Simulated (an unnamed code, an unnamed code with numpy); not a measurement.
**In2O3: deformation potentials from strained cells**

What does a small strain do to the gap and valleys of In2O3? The cell was relaxed beforehand at this level; its volume lies 1.1 % over that of the starting entry.

Program: the unnamed code. Level of theory: DFT PBEsol, scalar-relativistic, plane waves, PAW; PAW set soft_1. Results are calculated unless marked as measured.

**Measured values to reproduce.**

For In2O3, rhombohedral (corundum-type), from the matched diffraction card and hexagonal indexing (hydrothermally grown microspheres, annealed at 400 C), “Fabrication and performance enhancement of an In2O3/BiVO4 heterojunction for N-butanol gas sensing applications” (2024, pmc:11650617) gives, by UV-visible absorption, Tauc-type extrapolation: band gap (optical gap from linear extrapolation of the absorption edge) 3.08 eV [Tauc-type extrapolation of powder absorption edge; transition type (direct or indirect) …].

This is a report of a sequence of runs, with most program output left out.

**1. The structure**

The structure is trigonal, space group R-3c (No. 167). Conventional cell: a = 5.513 Å, b = 5.513 Å, c = 14.534 Å, α = 90.00°, β = 90.00°, γ = 120.00°. In has 6 O at 2.13 to 2.26 Å nearest. O has 4 In at 2.13 to 2.26 Å nearest. Farther neighbours and most contacts between anions are not listed.

**2. Tight relaxation**

The runs that follow take small differences, which need a base closer to rest than an ordinary relaxation gives.

The input, input.yaml:

```yaml
crystal:
  lattice:
    - [2.7562778127, 1.5913377371, 4.84458496]
    - [-2.7562778127, 1.5913377371, 4.84458496]
    - [0.0, -3.1826754742, 4.84458496]
  atoms:
    - { symbol: In, position: [0.3574495763, 0.3574495763, 0.3574495763] }
    - { symbol: In, position: [0.1425504237, 0.1425504237, 0.1425504237] }
    - { symbol: In, position: [0.6425504237, 0.6425504237, 0.6425504237] }
    - { symbol: In, position: [0.8574495763, 0.8574495763, 0.8574495763] }
    - { symbol: O, position: [0.5458095022, 0.9541904978, 0.25] }
    - { symbol: O, position: [0.25, 0.5458095022, 0.9541904978] }
    - { symbol: O, position: [0.9541904978, 0.25, 0.5458095022] }
    - { symbol: O, position: [0.4541904978, 0.0458095022, 0.75] }
    - { symbol: O, position: [0.75, 0.4541904978, 0.0458095022] }
    - { symbol: O, position: [0.0458095022, 0.75, 0.4541904978] }
kpoints:
  mp_grid: { grid: [6, 6, 6] }
hamiltonian:
  xc: pbesol
  pseudopotentials: { kind: paw, paw: { folder: soft_1 }, xc_functional: pbe }
scf:
  occupations: { method: fixed }
output:
  forces: true
  stress: true
  eigenvalues: true
basis:
  ecutwfc: 600.0
relax:
  adjacent_minimum: "off"
  f_tol: 0.001
  max_steps: 60
  cell: { stress_tol: 0.01 }
```

Launch:

```console
> dft run input.yaml --threads 4 --pin off --max-ram 16384MiB --backend cpu --events-out ev --progress --plain --runs-dir out
```

The job ended after 13 s (4 threads of Arm Neoverse V2, shared host; peak memory 0.76 GiB; 52 s of CPU time).

Little changed from the start: no atom moved by 0.005 Å and no cell edge by 0.1 %.

This step gave:

* free energy: -25467.8840 eV
* pressure: -0.001269 GPa
* energy per atom: -2546.7884 eV
* volume per atom: 12.75 Å³/atom
* VBM k: 0, 0, 0.3333
* CBM k: 0, 0, 0
* gap on the ground-state mesh: 1.115 eV
* direct gap on the ground-state mesh: 1.165 eV

**3. Effective masses**

Central differences along 13 directions give the curvature at each extremum. Two step lengths are used, which the caption names.

The input, input.yaml:

```yaml
crystal:
  lattice:
    - [2.7563318563, 1.5913689392, 4.8450970692]
    - [-2.7563318563, 1.5913689392, 4.8450970692]
    - [0.0, -3.1827378785, 4.8450970692]
  atoms:
    - { symbol: In, position: [0.35743027, 0.35743027, 0.35743027] }
    - { symbol: In, position: [0.14256973, 0.14256973, 0.14256973] }
    - { symbol: In, position: [0.64256973, 0.64256973, 0.64256973] }
    - { symbol: In, position: [0.85743027, 0.85743027, 0.85743027] }
    - { symbol: O, position: [0.5458444965, 0.9541555035, 0.25] }
    - { symbol: O, position: [0.25, 0.5458444965, 0.9541555035] }
    - { symbol: O, position: [0.9541555035, 0.25, 0.5458444965] }
    - { symbol: O, position: [0.4541555035, 0.0458444965, 0.75] }
    - { symbol: O, position: [0.75, 0.4541555035, 0.0458444965] }
    - { symbol: O, position: [0.0458444965, 0.75, 0.4541555035] }
kpoints:
  mp_grid: { grid: [6, 6, 6] }
hamiltonian:
  xc: pbesol
  pseudopotentials: { kind: paw, paw: { folder: soft_1 }, xc_functional: pbe }
scf:
  occupations: { method: gaussian, width: 0.01 }
  n_extra_bands: 16
output:
  eigenvalues: true
  eigenstates:
    kpoints:
      - [0.0, 0.0, 0.0]
      - [0.003509471, -0.003509471, 0.0]
      - [0.002026194, 0.002026194, -0.004052388]
      - [0.006168969, 0.006168969, 0.006168969]
      - [0.003914306, -0.001048835, -0.002865471]
      - [0.001048835, -0.003914306, 0.002865471]
      - [0.00684369, 0.001880549, 0.00436212]
      - [-0.001880549, -0.00684369, -0.00436212]
      [... 151 more points cut here ...]
basis:
  ecutwfc: 600.0
checkpoint:
  read: start.run
  write: ck
  compress: false
  write_wavefunctions: false
  write_every: 100000
```

Wall time 20 s (4 threads); peak memory 1.2 GiB; 78 s of CPU time.

Numbers from this step:

```yaml
gap: 1.111 eV
least_direct_gap_at_the_extrema: 1.165 eV
```

Principal masses from central differences at 0.008 and 0.03 1/Å; none where several bands meet, where no mass tensor could be fitted or where the gap at the point is too small for a parabola. Band extrema:

| band | point | k1 | k2 | k3 | valleys in the zone | degeneracy | E - E_VBM (eV) | direct gap there (eV) | m1 (m_e) | m2 (m_e) | m3 (m_e) | DOS mass of one valley (m_e) | conductivity mass (m_e) | non-parabolicity (1/eV) |
| --- | --- | --- | --- | --- | --- | --- | --- | --- | --- | --- | --- | --- | --- | --- |
| conduction | Γ | 0 | 0 | 0 | 1 | 1 | 1.111 | 1.165 | 0.15 | 0.152 | 0.152 | 0.151 | 0.151 | - |
| valence | (0.03,0.03,0.32) | 0.0259 | 0.0259 | 0.3181 | 6 | 1 | 0 | 3.158 | 1.58 | 3.66 | 28.4 | 5.48 | 3.18 | - |
| valence | Γ-S_0 0.53 | 1.00e-4 | 0.1967 | -0.1963 | 6 | 1 | -6.00e-4 | 3.343 | 0.694 | 2.54 | 22.5 | 3.41 | 1.6 | - |

The refined gap is 1.111 eV, 4 meV under the value on the ground-state mesh, which misses an extremum.

**4. Strained cell: uniform, +0.5 %**

Uniform scaling of the cell gives the volume potentials and the stiffness against it.

The cell differs from the one that the last finished run ended in (a 5.797 → 5.826 Å, b 5.797 → 5.826 Å, c 5.797 → 5.826 Å).

The input, input.yaml:

```yaml
crystal:
  lattice:
    - [2.7701135156, 1.5993257839, 4.8693225546]
    - [-2.7701135156, 1.5993257839, 4.8693225546]
    - [0.0, -3.1986515678, 4.8693225546]
  atoms:
    - { symbol: In, position: [0.35743027, 0.35743027, 0.35743027] }
    - { symbol: In, position: [0.14256973, 0.14256973, 0.14256973] }
    - { symbol: In, position: [0.64256973, 0.64256973, 0.64256973] }
    - { symbol: In, position: [0.85743027, 0.85743027, 0.85743027] }
    - { symbol: O, position: [0.5458444965, 0.9541555035, 0.25] }
    - { symbol: O, position: [0.25, 0.5458444965, 0.9541555035] }
    - { symbol: O, position: [0.9541555035, 0.25, 0.5458444965] }
    - { symbol: O, position: [0.4541555035, 0.0458444965, 0.75] }
    - { symbol: O, position: [0.75, 0.4541555035, 0.0458444965] }
    - { symbol: O, position: [0.0458444965, 0.75, 0.4541555035] }
kpoints:
  mp_grid: { grid: [6, 6, 6] }
hamiltonian:
  xc: pbesol
  pseudopotentials: { kind: paw, paw: { folder: soft_1 }, xc_functional: pbe }
scf:
  occupations: { method: gaussian, width: 0.01 }
  n_extra_bands: 10
output:
  forces: true
  stress: true
  eigenvalues: true
  eigenstates:
    kpoints:
      - [0.0, 0.0, 0.0]
      - [-0.025890691, -0.025890691, -0.318139286]
      - [-0.025890691, -0.318139286, -0.025890691]
      - [-0.318139286, -0.025890691, -0.025890691]
  write_potential: true
  volumetric_format: npy
basis:
  ecutwfc: 600.0
relax:
  adjacent_minimum: "off"
  f_tol: 0.002
  max_steps: 30
```

It took 18 s on 4 threads; peak memory 0.76 GiB.

Hardly anything moved in the relaxation; the energy changed by under 0.2 meV an atom.

From the run's Fermi level; bands 1 to 44 are filled. Levels at the listed points:

```csv
k1,k2,k3,band 42 (eV),band 43 (eV),band 44 (eV),band 45 (eV),band 46 (eV),band 47 (eV)
0,0,0,-0.7643,-0.5727,-0.5727,0.5087,4.79,5.47
-0.0259,-0.0259,-0.3181,-0.9231,-0.6788,-0.5048,2.561,5.196,5.293
-0.0259,-0.3181,-0.0259,-0.9231,-0.6788,-0.5048,2.561,5.196,5.293
-0.3181,-0.0259,-0.0259,-0.9231,-0.6788,-0.5048,2.561,5.196,5.293
```

The pressure is -2.45 GPa.

**5. Strained cell: uniform, -0.5 %**

The opposite sign, so that central differences cancel the even orders.

The cell differs from the one that the last finished run ended in (a 5.826 → 5.768 Å, b 5.826 → 5.768 Å, c 5.826 → 5.768 Å).

Changes to input.yaml since step 4:

```diff
@@ -2,5 +2,5 @@
   lattice:
-    - [2.7701135156, 1.5993257839, 4.8693225546]
-    - [-2.7701135156, 1.5993257839, 4.8693225546]
-    - [0.0, -3.1986515678, 4.8693225546]
+    - [2.742550197, 1.5834120945, 4.8208715839]
+    - [-2.742550197, 1.5834120945, 4.8208715839]
+    - [0.0, -3.1668241891, 4.8208715839]
   atoms:
```

It took 18 s on 4 threads; peak memory 0.75 GiB.

Hardly anything moved in the relaxation; the energy changed by under 0.2 meV an atom.

From the run's Fermi level; bands 1 to 44 are filled. Levels at the listed points:

```
     k1       k2       k3  band 42 (eV)  band 43 (eV)  band 44 (eV)  band 45 (eV)  band 46 (eV)  band 47 (eV)
      0        0        0       -0.8773       -0.6422       -0.6422        0.6067          4.82          5.64
-0.0259  -0.0259  -0.3181        -1.027       -0.7863       -0.6031         2.648          5.35         5.406
-0.0259  -0.3181  -0.0259        -1.027       -0.7863       -0.6031         2.648          5.35         5.406
-0.3181  -0.0259  -0.0259        -1.027       -0.7863       -0.6031         2.648          5.35         5.406
```

The pressure is 2.64 GPa.

**6. Strained cell: along x, +0.5 %**

A stretch along x gives the potentials and stresses for that axis.

The cell differs from the one that the last finished run ended in (a 5.768 → 5.804 Å, b 5.768 → 5.804 Å, c 5.768 → 5.797 Å, γ 56.8 → 57.0°).

Changes to input.yaml since step 5:

```diff
@@ -2,5 +2,5 @@
   lattice:
-    - [2.742550197, 1.5834120945, 4.8208715839]
-    - [-2.742550197, 1.5834120945, 4.8208715839]
-    - [0.0, -3.1668241891, 4.8208715839]
+    - [2.7701135156, 1.5913689392, 4.8450970692]
+    - [-2.7701135156, 1.5913689392, 4.8450970692]
+    - [0.0, -3.1827378785, 4.8450970692]
   atoms:
```

It took 38 s on 4 threads; peak memory 0.96 GiB.

Hardly anything moved in the relaxation; the energy changed by under 0.2 meV an atom.

From the run's Fermi level; bands 1 to 44 are filled. Levels at the listed points:

```csv
k1,k2,k3,band 42 (eV),band 43 (eV),band 44 (eV),band 45 (eV),band 46 (eV),band 47 (eV)
0,0,0,-0.7964,-0.606,-0.5925,0.5384,4.794,5.527
-0.0259,-0.0259,-0.3181,-0.9503,-0.7148,-0.5361,2.59,5.254,5.333
-0.0259,-0.3181,-0.0259,-0.9543,-0.711,-0.5345,2.586,5.245,5.326
-0.3181,-0.0259,-0.0259,-0.9543,-0.711,-0.5345,2.586,5.245,5.326
```

**7. Strained cell: along x, -0.5 %**

The same strain reversed: the difference of the two runs gives the linear term.

The cell differs from the one that the last finished run ended in (a 5.804 → 5.790 Å, b 5.804 → 5.790 Å, γ 57.0 → 56.5°).

Changes to input.yaml since step 6:

```diff
@@ -2,4 +2,4 @@
   lattice:
-    - [2.7701135156, 1.5913689392, 4.8450970692]
-    - [-2.7701135156, 1.5913689392, 4.8450970692]
+    - [2.742550197, 1.5913689392, 4.8450970692]
+    - [-2.742550197, 1.5913689392, 4.8450970692]
     - [0.0, -3.1827378785, 4.8450970692]
```

The job ended after 39 s (4 threads; peak memory 0.96 GiB).

No atom moved by 0.005 Å in the relaxation.

From the run's Fermi level; bands 1 to 44 are filled. Levels at the listed points:

```csv
k1,k2,k3,band 42 (eV),band 43 (eV),band 44 (eV),band 45 (eV),band 46 (eV),band 47 (eV)
0,0,0,-0.8381,-0.623,-0.6094,0.5761,4.817,5.581
-0.0259,-0.0259,-0.3181,-0.9992,-0.7497,-0.5713,2.619,5.29,5.367
-0.0259,-0.3181,-0.0259,-0.9956,-0.7538,-0.5731,2.623,5.3,5.374
-0.3181,-0.0259,-0.0259,-0.9956,-0.7538,-0.5731,2.623,5.3,5.374
```

**8. Strained cell: along z, +0.5 %**

A stretch along z gives the potentials and stresses for that axis.

The cell differs from the one that the last finished run ended in (a 5.790 → 5.817 Å, b 5.790 → 5.817 Å, c 5.797 → 5.817 Å).

Changes to input.yaml since step 7:

```diff
@@ -2,5 +2,5 @@
   lattice:
-    - [2.742550197, 1.5913689392, 4.8450970692]
-    - [-2.742550197, 1.5913689392, 4.8450970692]
-    - [0.0, -3.1827378785, 4.8450970692]
+    - [2.7563318563, 1.5913689392, 4.8693225546]
+    - [-2.7563318563, 1.5913689392, 4.8693225546]
+    - [0.0, -3.1827378785, 4.8693225546]
   atoms:
```

Elapsed: 20 s, on 4 threads; peak memory 0.76 GiB; 76 s of CPU time.

From the run's Fermi level; bands 1 to 44 are filled. Levels at the listed points:

| k1 | k2 | k3 | band 42 (eV) | band 43 (eV) | band 44 (eV) | band 45 (eV) | band 46 (eV) | band 47 (eV) |
| --- | --- | --- | --- | --- | --- | --- | --- | --- |
| 0 | 0 | 0 | -0.8052 | -0.5896 | -0.5896 | 0.5459 | 4.814 | 5.524 |
| -0.0259 | -0.0259 | -0.3181 | -0.9665 | -0.7184 | -0.5419 | 2.595 | 5.244 | 5.337 |
| -0.0259 | -0.3181 | -0.0259 | -0.9665 | -0.7184 | -0.5419 | 2.595 | 5.244 | 5.337 |
| -0.3181 | -0.0259 | -0.0259 | -0.9665 | -0.7184 | -0.5419 | 2.595 | 5.244 | 5.337 |

**9. Strained cell: along z, -0.5 %**

The cell differs from the one that the last finished run ended in (a 5.817 → 5.777 Å, b 5.817 → 5.777 Å, c 5.817 → 5.777 Å, α 56.6 → 57.0°, β 56.6 → 57.0°, γ 56.6 → 57.0°).

Changes to input.yaml since step 8:

```diff
@@ -2,5 +2,5 @@
   lattice:
-    - [2.7563318563, 1.5913689392, 4.8693225546]
-    - [-2.7563318563, 1.5913689392, 4.8693225546]
-    - [0.0, -3.1827378785, 4.8693225546]
+    - [2.7563318563, 1.5913689392, 4.8208715839]
+    - [-2.7563318563, 1.5913689392, 4.8208715839]
+    - [0.0, -3.1827378785, 4.8208715839]
   atoms:
```

The job ended after 19 s (4 threads; peak memory 0.75 GiB; 73 s of CPU time).

From the run's Fermi level; bands 1 to 44 are filled. Levels at the listed points:

| k1 | k2 | k3 | band 42 (eV) | band 43 (eV) | band 44 (eV) | band 45 (eV) | band 46 (eV) | band 47 (eV) |
| --- | --- | --- | --- | --- | --- | --- | --- | --- |
| 0 | 0 | 0 | -0.8349 | -0.6252 | -0.6252 | 0.5684 | 4.799 | 5.585 |
| -0.0259 | -0.0259 | -0.3181 | -0.9826 | -0.7457 | -0.5653 | 2.614 | 5.301 | 5.363 |
| -0.0259 | -0.3181 | -0.0259 | -0.9826 | -0.7457 | -0.5653 | 2.614 | 5.301 | 5.363 |
| -0.3181 | -0.0259 | -0.0259 | -0.9826 | -0.7457 | -0.5653 | 2.614 | 5.301 | 5.363 |

**10. Deformation potentials**

Levels of different cells share no zero. Differences between bands need none; single edges are taken against the potential at the nuclei.

This step: DFT PBEsol, scalar-relativistic, plane waves, PAW; PAW set soft_1 (unnamed code with numpy post-processing).

Numbers from this step:

```yaml
modulus_for_uniform_scaling_voigt: 169.8 GPa
conduction_volume_potential: -5.276 eV, from the electrostatic potential at the nuclei
valence_volume_potential: 1.265 eV, from the electrostatic potential at the nuclei
longitudinal_constants: 281.7, 281.7, 209.2 GPa, along x, y and z of the run's Cartesian frame, ions relaxed
effective_acoustic_potentials: 5.05, 1.22 eV, electrons and holes, as the scattering model takes them: the volume part, with a shear part where a uniaxial potential or b and d were obtained; below cubic symmetry the r.m.s. over the strain directions that were run, each counted once
bulk_modulus: 163 GPa
volume_deformation_potential_of_the_gap: -6.541 eV, dE_gap/dlnV
pressure_coefficient_of_the_gap: 36.8 meV/GPa
```

Central differences at +-0.005; hydro per unit volume strain; mean over a degenerate set; potential at the nuclei: smooth potential under a Gaussian of 0.2 Å, mean over atoms; neither reference gives absolute potentials. Deformation, by row:

| strain | band | point | kx (Å⁻¹) | ky (Å⁻¹) | kz (Å⁻¹) | dE/d(strain), from the electrostatic potential at the nuclei (eV) | the same from the deepest semicore band (eV) | lowest branch less the mean (eV) | highest branch less the mean (eV) |
| --- | --- | --- | --- | --- | --- | --- | --- | --- | --- |
| hydro | conduction | Γ | 0 | 0 | 0 | -5.276 | - | - | - |
| hydro | valence | (0.03,0.03,0.32) | 0 | 0.385 | -0.16 | 1.265 | - | - | - |
| xx | conduction | Γ | 0 | 0 | 0 | -5.904 | - | - | - |
| xx | valence | (0.03,0.03,0.32) | 0 | 0.385 | -0.16 | 1.383 | - | - | - |
| xx | valence | (0.03,0.03,0.32) | 0.333 | -0.192 | -0.16 | 1.726 | - | - | - |
| zz | conduction | Γ | 0 | 0 | 0 | -4.014 | - | - | - |
| zz | valence | (0.03,0.03,0.32) | 0 | 0.385 | -0.16 | 0.576 | - | - | - |

One per cent more volume, by uniform scaling, moves the gap of 1.11 eV by -65 meV.

**11. Summary of results**

* modulus for uniform scaling (Voigt): 169.8 GPa
* conduction volume potential: -5.276 eV, from the electrostatic potential at the nuclei
* valence volume potential: 1.265 eV, from the electrostatic potential at the nuclei
* longitudinal constants: 281.7, 281.7, 209.2 GPa, along x, y and z of the run's Cartesian frame, ions relaxed
* effective acoustic potentials: 5.05, 1.22 eV, electrons and holes, as the scattering model takes them: the volume part, with a shear part where a uniaxial potential or b and d were obtained; below cubic symmetry the r.m.s. over the strain directions that were run, each counted once
* bulk modulus: 163 GPa
* volume deformation potential of the gap: -6.541 eV, dE_gap/dlnV
* pressure coefficient of the gap: 36.8 meV/GPa

In words: The gap changes by -6.54 eV per unit of uniform volume strain, and by 37 meV per GPa of hydrostatic pressure. Uniform shrinking of the cell opens the gap. Pressure strains the axes unevenly, so the pressure coefficient follows from the strain along each axis and is not the volume potential over the bulk modulus. Differences between bands need no reference. Shifts of a single edge depend on the reference, and the one used here is not absolute. Spin–orbit coupling is left out, which can shift and split bands of the heavier elements. A valley off the symmetry points is so flat that its masses mean little at room temperature. The PAW files were made for PBE, whichever functional acts on the valence electrons. Below cubic symmetry pressure strains the axes unequally, so the pressure coefficient is built from the potentials along the axes and differs from −a/B.

Calculation against experiment:

| quantity | measured | PBEsol |
| --- | --- | --- |
| band gap (least gap) (eV) | 3.08 | 1.11 (-1.97 eV) |

Measured values from pmc:11650617 (2024).

**Verdict.** The band gap is off by -1.97 eV. Local and semilocal functionals usually give gaps below the measured ones. An optical gap can lie under the band gap by the exciton's binding. Spin-orbit coupling, left out here, can change the gap with such heavy elements. Zero-point and thermal motion shift the measured gap.

[Launcher and loader lines and one remark on files are left out of these logs.]

[Logs are printed without paths, hosts, clocks, repeated set-up lines and the standing remarks that a program may print on its own settings, such as how far it seeks lower states.]

[Hosts, paths, dates, database ids (printed as entryN), source tags and the programs' standing remarks are cut or masked in the printed files.]
